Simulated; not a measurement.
## Magnetic state of EuMg2Sb2 from several starts

Wanted: the moments of EuMg2Sb2 and the energy of each order that was tried.

Main program and level: unnamed code; PBEsol with U = 6 eV on Eu f; plane-wave spin-polarised DFT, collinear, default PAW files, self-consistent single point.

**Measured values to reproduce.**

“A-type antiferromagnetic order in semiconducting EuMg2Sb2 single crystals” (2022, arxiv:2204.05261) reports for EuMg2Sb2, trigonal CaAl2Si2-type, by isothermal magnetization up to 5.5 T (flux-grown single crystal, 1.8 K): moment (saturation moment per Eu, both field directions) 7 ± 0.5 μB [field-induced saturation moment above the critical fields, not the zero-field ordered …].

## 1. The structure

The structure is trigonal, space group P-3m1 (No. 164). The conventional cell has a = 4.695 Å, b = 4.695 Å, c = 7.724 Å, α = 90.00°, β = 90.00°, γ = 120.00°. Nearest to Eu lie 6 Sb at 3.34 Å. Mg has 4 Sb at 2.86 to 2.92 Å nearest. Sb has 4 Mg at 2.86 to 2.92 Å and 3 Eu at 3.34 Å nearest. Farther neighbours are not listed.

Structure file:

```cif
data_structure
_symmetry_space_group_name_H-M 'P 1'
_symmetry_Int_Tables_number 1
_cell_length_a 4.6950
_cell_length_b 4.6950
_cell_length_c 7.7240
_cell_angle_alpha 90.000
_cell_angle_beta 90.000
_cell_angle_gamma 120.000
_cell_volume 147.45
loop_
_atom_site_label
_atom_site_type_symbol
_atom_site_fract_x
_atom_site_fract_y
_atom_site_fract_z
_atom_site_occupancy
Eu1 Eu 0.00000 0.00000 0.00000 1
Mg2 Mg 0.33333 0.66667 0.63080 1
Mg3 Mg 0.66667 0.33333 0.36920 1
Sb4 Sb 0.66667 0.33333 0.74710 1
Sb5 Sb 0.33333 0.66667 0.25290 1
```

## 2. Run 1 (ferro +)

The first start has every moment pointing the same way.

Input file input.yaml:

```yaml
crystal:
  lattice:
    - [4.695, 0.0, 0.0]
    - [-2.3475, 4.0659892708, 0.0]
    - [0.0, 0.0, 7.724]
  atoms:
    - { symbol: Eu, position: [0.0, 0.0, 0.0], spin: 7.0 }
    - { symbol: Mg, position: [0.3333333333, 0.6666666667, 0.6308] }
    - { symbol: Mg, position: [0.6666666667, 0.3333333333, 0.3692] }
    - { symbol: Sb, position: [0.6666666667, 0.3333333333, 0.7471] }
    - { symbol: Sb, position: [0.3333333333, 0.6666666667, 0.2529] }
magnetization:
  spin_polarized: true
kpoints:
  mp_grid: { grid: [10, 10, 6] }
hamiltonian:
  xc: pbesol
  hubbard:
    sites: [{ species: Eu, l: f, u_eff: 6.0 }]
    projectors: ortho-atomic
scf:
  occupations: { method: fermi_dirac, width: 0.1 }
  lower_state_search: "off"
checkpoint:
  write: ground.run
  compress: false
  write_wavefunctions: false
  write_every: 100000
```

Launch:

```sh
$ dft run input.yaml --threads 4 --pin off --max-ram 8192MiB --backend cpu --events-out ev --progress --plain --runs-dir out
```

Numbers of over 12 decimals in the logs are rounded to 6 here.

The log of the run:

```text
Engine: dft, aarch64-unknown-linux-gnu
Pseudopotentials: kind: paw
Pseudopotential: Eu, paw, valence charge 17, recommended cutoff 420 eV (normal), Eu.paw
Pseudopotential: Mg, paw, valence charge 10, recommended cutoff 420 eV (normal), Mg.paw
Pseudopotential: Sb, paw, valence charge 15, recommended cutoff 420 eV (normal), Sb.paw
Functional definition: PBEsol
  exchange = pbesol_x
  correlation = pbesol_c
Crystal: 5 atoms, lattice volume = 147.450 Å³
Basis set: ecut = 420 eV, 2875 PW (Γ)
Bands: 45, of which v1, the nominal top of the filled ones, is band 34 counted from 1 (33 counted from 0)
Symmetry: 12 space group operations
Space group: P-3m1 (ITA 164), of the structure as read, at distance tolerance 5.3e-5 Å
Magnetic group: BNS 164.85 (UNI 1315), of the structure as read, at distance tolerance 5.3e-5 Å
k-points: 72 of 600
Non-local potential: Eu, projectors of the file, l = 0: 3, l = 1: 2, l = 2: 2, l = 3: 3
Non-local potential: Mg, projectors of the file, l = 0: 3, l = 1: 2, l = 2: 1
Non-local potential: Sb, projectors of the file, l = 0: 2, l = 1: 2, l = 2: 2, l = 3: 2
PAW form: soft (Blöchl's): semilocal exchange-correlation on the pseudo side does not see the compensation charge
PAW frozen core: Eu, regenerated for the run's functional, and the local potential with it (the file was generated under x = pbe(κ = 0.804, μ = 0.219515), c = pbe(β = 0.066725))
PAW frozen core: Mg, regenerated for the run's functional, and the local potential with it (the file was generated under x = pbe(κ = 0.804, μ = 0.219515), c = pbe(β = 0.066725))
PAW frozen core: Sb, regenerated for the run's functional, and the local potential with it (the file was generated under x = pbe(κ = 0.804, μ = 0.219515), c = pbe(β = 0.066725))
PAW one-centre angular grid: Eu, 590 points (default); XC on 64 Gauss nodes
PAW one-centre angular grid: Mg, 110 points (default); XC on 64 Gauss nodes
PAW one-centre angular grid: Sb, 590 points (default); XC on 64 Gauss nodes
Initial density: superposition of atomic densities (chi_scale 0.1, normalization cell)
Starting moments: Σ|m| = 7 μB on 1 of 5 sites
Initial wavefunctions: pseudopotential atomic-orbital guess
Functional: x = pbesol(κ = 0.804, μ = 0.123457), c = pbesol(β = 0.046)
SCF iter   1: F=—  HF=-25307.095349 eV  |F-HF|=—  |Δ(HF+E_count)|=         —  Δρ=1.72e-1 (↑1.72e-1 ↓1.28e-1)  dr2=5.37e0  dr2_m=3.00e1  M=7.006 μB ∫|m|=7.598 μB  β_m=1.00  ethr=3.10e-3  ⟨swp⟩=6.9  Hψ=26406  notcnv=0
preconditioner: auto → Resta (q_TF=auto, 2.392 Å⁻¹)  ε∞=4.8  [insulator: Δε(μ)=0.418 eV  Ē_g=7.571 eV  σ=0.100 eV  W_gap=0.77  n_scr=34 (ndim 8)  ℏωp=14.7 eV  f_vac=0.007  D(μ)=0.08/eV (n_scr^D=0)  ε∞_Penn≈4.8]
spin=Collinear: Resta preconditioning applied to the charge; magnetization (m = ρ↑ − ρ↓) channel mixes plain (no charge-response kernel on spin).
SCF iter   2: F=—  HF=-25299.112345 eV  |F-HF|=—  |Δ(HF+E_count)|=    7.98e0  Δρ=3.10e-2 (↑3.10e-2 ↓1.53e-2)  dr2=1.57e0  dr2_m=5.81e-1  M=7.000 μB ∫|m|=7.355 μB  β_m=1.00  ethr=3.10e-3  ⟨swp⟩=3.1  Hψ=15514  notcnv=0  defer=519
SCF iter   3: F=—  HF=-25302.971437 eV  |F-HF|=—  |Δ(HF+E_count)|=    3.86e0  Δρ=7.15e-3 (↑7.15e-3 ↓5.52e-3)  dr2=3.20e-1  dr2_m=8.01e-3  M=7.000 μB ∫|m|=7.250 μB  β_m=1.00  ethr=2.34e-3  ⟨swp⟩=3.4  Hψ=11597  notcnv=0  defer=537
SCF iter   4: F=—  HF=-25304.545491 eV  |F-HF|=—  |Δ(HF+E_count)|=    1.57e0  Δρ=4.42e-3 (↑4.42e-3 ↓1.85e-3)  dr2=5.76e-2  dr2_m=7.21e-3  M=7.000 μB ∫|m|=7.222 μB  β_m=0.30  ethr=4.78e-4  ⟨swp⟩=3.6  Hψ=12387  notcnv=0  defer=537
SCF iter   5: F=—  HF=-25306.898037 eV  |F-HF|=—  |Δ(HF+E_count)|=    2.35e0  Δρ=3.74e-3 (↑1.66e-3 ↓3.74e-3)  dr2=3.20e-2  dr2_m=2.84e-3  M=7.000 μB ∫|m|=7.224 μB  β_m=1.00  ethr=8.60e-5  ⟨swp⟩=2.7  Hψ=12215  notcnv=0  defer=464
SCF iter   6: F=—  HF=-25307.629039 eV  |F-HF|=—  |Δ(HF+E_count)|=   7.31e-1  Δρ=1.92e-3 (↑1.92e-3 ↓1.14e-3)  dr2=1.73e-3  dr2_m=2.91e-3  M=7.000 μB ∫|m|=7.206 μB  β_m=1.00  ethr=4.78e-5  ⟨swp⟩=2.5  Hψ=11804  notcnv=0  defer=460
SCF iter   7: F=—  HF=-25307.959145 eV  |F-HF|=—  |Δ(HF+E_count)|=   3.30e-1  Δρ=5.39e-4 (↑4.18e-4 ↓5.39e-4)  dr2=3.83e-4  dr2_m=2.29e-4  M=7.000 μB ∫|m|=7.209 μB  β_m=1.00  ethr=2.58e-6  ⟨swp⟩=2.5  Hψ=10780  notcnv=0  defer=455
SCF iter   8: F=—  HF=-25308.092875 eV  |F-HF|=—  |Δ(HF+E_count)|=   1.34e-1  Δρ=7.44e-4 (↑7.44e-4 ↓2.09e-4)  dr2=5.12e-4  dr2_m=2.81e-4  M=7.000 μB ∫|m|=7.207 μB  β_m=0.30  ethr=5.71e-7  ⟨swp⟩=3.0  Hψ=11200  notcnv=0  defer=455
Mixer restart at iter 8: flushing history
spin-set hold released at iteration 8 (site moments contracting): the magnetisation degrees of freedom join the quasi-Newton model from the next iteration; the mixer history was flushed
SCF iter   9: F=—  HF=-25308.153066 eV  |F-HF|=—  |Δ(HF+E_count)|=   6.02e-2  Δρ=3.84e-4 (↑3.16e-4 ↓3.84e-4)  dr2=4.61e-5  dr2_m=1.57e-4  M=7.000 μB ∫|m|=7.207 μB  β_m=0.65  ethr=5.71e-7  ⟨swp⟩=2.0  Hψ=9770  notcnv=0  defer=455
SCF iter  10: F=—  HF=-25308.214656 eV  |F-HF|=—  |Δ(HF+E_count)|=   6.16e-2  Δρ=1.44e-3 (↑1.44e-3 ↓1.78e-4)  dr2=2.03e-3  dr2_m=8.67e-4  M=7.000 μB ∫|m|=7.201 μB  β_m=0.52  ethr=6.88e-8  ⟨swp⟩=3.5  Hψ=14734  notcnv=0  defer=455
SCF iter  11: F=—  HF=-25308.213461 eV  |F-HF|=—  |Δ(HF+E_count)|=   1.19e-3  Δρ=2.87e-4 (↑2.87e-4 ↓2.15e-4)  dr2=9.86e-6  dr2_m=8.48e-5  M=7.000 μB ∫|m|=7.204 μB  β_m=0.76  ethr=6.88e-8  ⟨swp⟩=2.8  Hψ=11328  notcnv=0  defer=451
SCF iter  12: F=—  HF=-25308.213519 eV  |F-HF|=—  |Δ(HF+E_count)|=   5.79e-5  Δρ=8.51e-5 (↑8.51e-5 ↓5.13e-5)  dr2=2.60e-6  dr2_m=6.14e-6  M=7.000 μB ∫|m|=7.204 μB  β_m=0.88  ethr=1.47e-8  ⟨swp⟩=2.0  Hψ=10274  notcnv=0  defer=451
SCF iter  13: F=—  HF=-25308.213521 eV  |F-HF|=—  |Δ(HF+E_count)|=   2.84e-6  Δρ=3.81e-6 (↑3.81e-6 ↓3.76e-6)  dr2=2.11e-7  dr2_m=1.23e-9  M=7.000 μB ∫|m|=7.204 μB  β_m=0.94  ethr=3.87e-9  ⟨swp⟩=2.0  Hψ=9536  notcnv=0  defer=451
SCF iter  14: F=-25308.213522 eV  HF=-25308.213522 eV  |F-HF|=5.95e-9  |Δ(HF+E_count)|=   1.62e-7  Δρ=1.24e-6 (↑1.24e-6 ↓1.03e-6)  dr2=1.06e-8  dr2_m=5.30e-10  M=7.000 μB ∫|m|=7.204 μB  ethr=1.49e-10  ⟨swp⟩=13.0  Hψ=29260  notcnv=0
SCF 1 converged in 14 iterations: F = -25308.213522 eV  dr2 = 1.06e-8
  greatest PAW one-centre occupation: 1.000 electrons in one spin orbital (limit 2), on the Eu atom at site 0 (counted from 0), in its partial waves of l = 0
SCF converged after 14 iterations
Magnetization: 7.0003 μB (37.0001 up, 29.9999 down)
Absolute magnetization: 7.2050 μB (∫|ρ↑−ρ↓|, with the PAW one-centre terms)
Spin contamination: 0.0133 ħ² per cell (⟨S²⟩ above its minimum at these occupations)
Per-site moments (μB) at R_I (Å): [(6.949171, 1.378234), (-0.00769098, 1.177947), (-0.00769098, 1.177947), (-0.022939, 1.177947), (-0.022939, 1.177947)]
Free energy (F): -25308.213522 eV
Harris-Foulkes:  -25308.213522 eV  (|F-HF|=5.95e-9)
Internal energy: -25308.211583 eV  (E = F + TS)
E sigma→0 (E₀):  -25308.212552 eV
Entropy (-TS):   -0.001939 eV (-0.388 meV/atom)
Fermi energy:    8.041042 eV
--- Per-component energies (eV) ---
  E_band       = -1110.904833
  E_kinetic    = 917.094919
  E_local      = -8845.691619  (includes V_loc(G=0)·N_el)
  E_nonlocal   = 1408.567496
  E_hartree    = 3588.996119
  E_xc         = -506.953488
  E_vxc        = -468.546853  (∫ρ·V_xc dr)
  E_hubbard    = 0.122130  (on-site DFT+U / exact-exchange correction)
  E_vhub       = -20.675288  (the Hubbard potential's part of the band-sum identity)
  E_paw        = -15857.994982  (= ΣΔE_a)
  E_vpaw       = -1279.642286  (= ΣTr[D̂ρ^β])
  E_aug_tail   = -0.000009  (compensation charges beyond the density's cutoff)
  E_ewald      = -6013.720419
  E_core_change = 1.368270  (= ΣΔE_core)
  E_smearing   = -0.001939  (= −TS)
  E_closure    = 0.000000  (closes the sum)
  Σ components = -25308.213522   (vs F -25308.213522, Δ=0.00e0)
Occupation matrices written to <dir>
```

Wall time 24 s (4 threads of Arm Neoverse V1, shared host); peak memory 1.1 GiB; 87 s of CPU time.

Site moment by atom:

```tsv
atom	site moment (μB)
Eu1	6.95
Mg2	-0.01
Mg3	-0.01
Sb4	-0.02
Sb5	-0.02
```

The run ends ferromagnetic, with moments up to 6.95 μB.

## 3. Run 2 (antiferro q=(0,1/2,0) +−)

Wavevectors q are in fractions of the reciprocal vectors of the first cell as typed.

Now an order with opposed moments, at the same cutoff and smearing.

The cell is doubled to 10 atoms to hold this order.

input.yaml, the sections that differ from step 2:

```yaml
crystal:
  lattice:
    - [4.695, 0.0, 0.0]
    - [-4.695, 8.1319785416, 0.0]
    - [0.0, 0.0, 7.724]
  atoms:
    - { symbol: Eu, position: [0.0, 0.0, 0.0], spin: 7.0 }
    - { symbol: Eu, position: [0.0, 0.5, 0.0], spin: -7.0 }
    - { symbol: Mg, position: [0.3333333333, 0.3333333334, 0.6308] }
    - { symbol: Mg, position: [0.3333333333, 0.8333333333, 0.6308] }
    - { symbol: Mg, position: [0.6666666667, 0.1666666666, 0.3692] }
    - { symbol: Mg, position: [0.6666666667, 0.6666666666, 0.3692] }
    - { symbol: Sb, position: [0.6666666667, 0.1666666666, 0.7471] }
    - { symbol: Sb, position: [0.6666666667, 0.6666666666, 0.7471] }
    - { symbol: Sb, position: [0.3333333333, 0.3333333334, 0.2529] }
    - { symbol: Sb, position: [0.3333333333, 0.8333333333, 0.2529] }
kpoints:
  mp_grid: { grid: [10, 5, 6] }
output:
  write_density: true
  write_potential: true
  elf: true
  volumetric_format: npy
# magnetization, hamiltonian, scf, checkpoint: as in step 2
```

The log of the run:

```text
[...]
Crystal: 10 atoms, lattice volume = 294.900 Å³
Basis set: ecut = 420 eV, 5761 PW (Γ)
Bands: 89, of which v1, the nominal top of the filled ones, is band 67 counted from 1 (66 counted from 0)
Symmetry: 4 space group operations
[...]
k-points: 96 of 300
[...]
Starting moments: Σ|m| = 14 μB on 2 of 10 sites
Starting magnetic order: antiferromagnet; a translation exchanges its spin sublattices: spin-degenerate at every k-point
[...]
WARN: the translation (0, 0.5, 0) carries every atom to within crystal.symmetry.tolerance of an atom of its element with the starting moment reversed, but both spin channels are solved: site 2 translated lies 7.07e-11 (fractional; 4.07e-10 Å) from site 3 (counted from 0 in this solve's list of atoms, which can differ from the deck's where the deck declares a space group, asks for a supercell or sets defects), and one [...]
SCF iter   1: F=—  HF=-50614.283441 eV  |F-HF|=—  |Δ(HF+E_count)|=         —  Δρ=1.51e-1 (↑1.51e-1 ↓1.51e-1)  dr2=1.08e1  dr2_m=6.01e1  M=0.000 μB ∫|m|=14.999 μB  β_m=1.00  ethr=3.10e-3  ⟨swp⟩=6.5  Hψ=73264  notcnv=0  defer=29
[...]
SCF iter  14: F=-50616.426394 eV  HF=-50616.426394 eV  |F-HF|=1.38e-8  |Δ(HF+E_count)|=   3.36e-7  Δρ=1.25e-6 (↑1.25e-6 ↓1.24e-6)  dr2=2.62e-8  dr2_m=1.09e-9  M=-0.000 μB ∫|m|=14.341 μB  ethr=7.46e-11  ⟨swp⟩=15.2  Hψ=95314  notcnv=0
SCF 1 converged in 14 iterations: F = -50616.426394 eV  dr2 = 2.62e-8
[...]
SCF converged after 14 iterations
Magnetization: -0.0000 μB (67.0000 up, 67.0000 down)
Absolute magnetization: 14.3435 μB (∫|ρ↑−ρ↓|, with the PAW one-centre terms)
[...]
Per-site moments (μB) at R_I (Å): [(6.952062, 1.378234), (-6.952062, 1.378234), (-0.00385464, 1.177947), (0.00385464, 1.177947), (0.00385464, 1.177947), (-0.00385464, 1.177947), (-0.00474333, 1.177947), (0.00474333, 1.177947), (0.00474333, 1.177947), (-0.00474333, 1.177947)]
Free energy (F): -50616.426394 eV
[...]
Internal energy: -50616.423254 eV  (E = F + TS)
E sigma→0 (E₀):  -50616.424824 eV
Entropy (-TS):   -0.003140 eV (-0.314 meV/atom)
Fermi energy:    8.052177 eV
[...]
--- Band table (eV; the first three rows and the last of 192) ---
  k-point 0 ↑: bands = [... 63 lower, 6.5186, 7.6941, 7.6963, 7.7814, 8.4025, 9.2180, 9.2954, 9.8719, ... 18 higher]
  k-point 1 ↑: bands = [... 63 lower, 6.6544, 7.1977, 7.5869, 7.5894, 8.4596, 9.1986, 9.7261, 9.8565, ... 18 higher]
  k-point 2 ↑: bands = [... 63 lower, 6.7075, 6.8417, 7.3527, 7.3564, 8.5910, 9.1854, 9.5337, 9.9311, ... 18 higher]
  k-point 95 ↓: bands = [... 63 lower, 6.1176, 6.1917, 6.4322, 6.4410, 9.7629, 9.7861, 10.0852, 10.2730, ... 18 higher]
Occupation matrices written to <dir>
```

The job ended after 2.3 min (4 threads; peak memory 3.9 GiB; 9.1 min of CPU time).

Site moment by atom:

```tsv
atom	site moment (μB)
Eu1	6.95
Eu2	-6.95
Mg3	0.00
Mg4	0.00
Mg5	0.00
Mg6	0.00
Sb7	0.00
Sb8	0.00
Sb9	0.00
Sb10	0.00
```

The run ends antiferromagnetic, with moments up to 6.95 μB, 0.0650 meV an atom above the first run in free energy.

## 4. Ranking

Lowest of the starts tried; no proof of the ground state. Ranking, by row:

```tsv
typed order	final state	order kept	energy over the lowest (meV an atom)	energy (meV a magnetic atom)	largest moment (μB)	net moment (μB a cell)	atoms
ferro +	ferromagnetic	yes	0	0	6.949	7	5
antiferro q=(0,1/2,0) +-	antiferromagnetic	yes	0.065	0.325	6.952	0	10
```

## 5. What came out

```
lowest state found                : ferromagnetic (typed ferro +)
largest site moment in that state : 6.95 μB
net moment a cell in that state   : 7 μB
next state                        : antiferromagnetic, 0.325 meV a magnetic atom higher
```

**Reading.** Of the runs that finished, the ferromagnetic state from the start «ferro +» lies lowest, with moments up to 6.95 μB, 0.32 meV a magnetic atom below the next, an antiferromagnetic state. The two lowest states lie so close that the mesh, the functional or spin–orbit coupling could swap them. The moments on Eu change by no more than 1 % between the orders, so they keep their size. These are free energies at a smearing of 0.1 eV.

What this leaves open: Only the starts of this study were tried; further patterns, canted and longer-period orders are not in the ranking. Computed site moments are spin alone, and a bulk measurement is set against the net moment of the parallel state; measured ones hold the orbital part as well. The cell is a database entry; whether it is the phase that this substance takes at low temperature was not checked, so the results belong to this structure alone. The program's own search for lower states was off in the run that this rests on. The 4f shell is half filled, so it carries no orbital moment to first order.

Comparison with the measured values:

| quantity | measured | PBEsol with U = 6 eV on Eu f |
| --- | --- | --- |
| moment (net of the parallel state, a Eu) (μB) | 7 | 7.00 (+0.0 %) |

Measured values from arxiv:2204.05261 (2022).

Verdict: The moment matches within 0.05 %. No cell relaxation is part of this session.

[Logs and program files are shortened in this print: banners, set-up blocks, solver, clock and traceback lines can be left out without a mark of their own.]

[Logs are printed without paths, hosts, clocks, repeated set-up lines and the standing remarks that a program may print on its own settings, such as how far it seeks lower states.]

[Hosts, paths, dates, database ids (printed as entryN), source tags and the programs' standing remarks are cut or masked in the printed files.]

[Where a cell is said to come from a database of computed structures, the database is the Materials Project.]
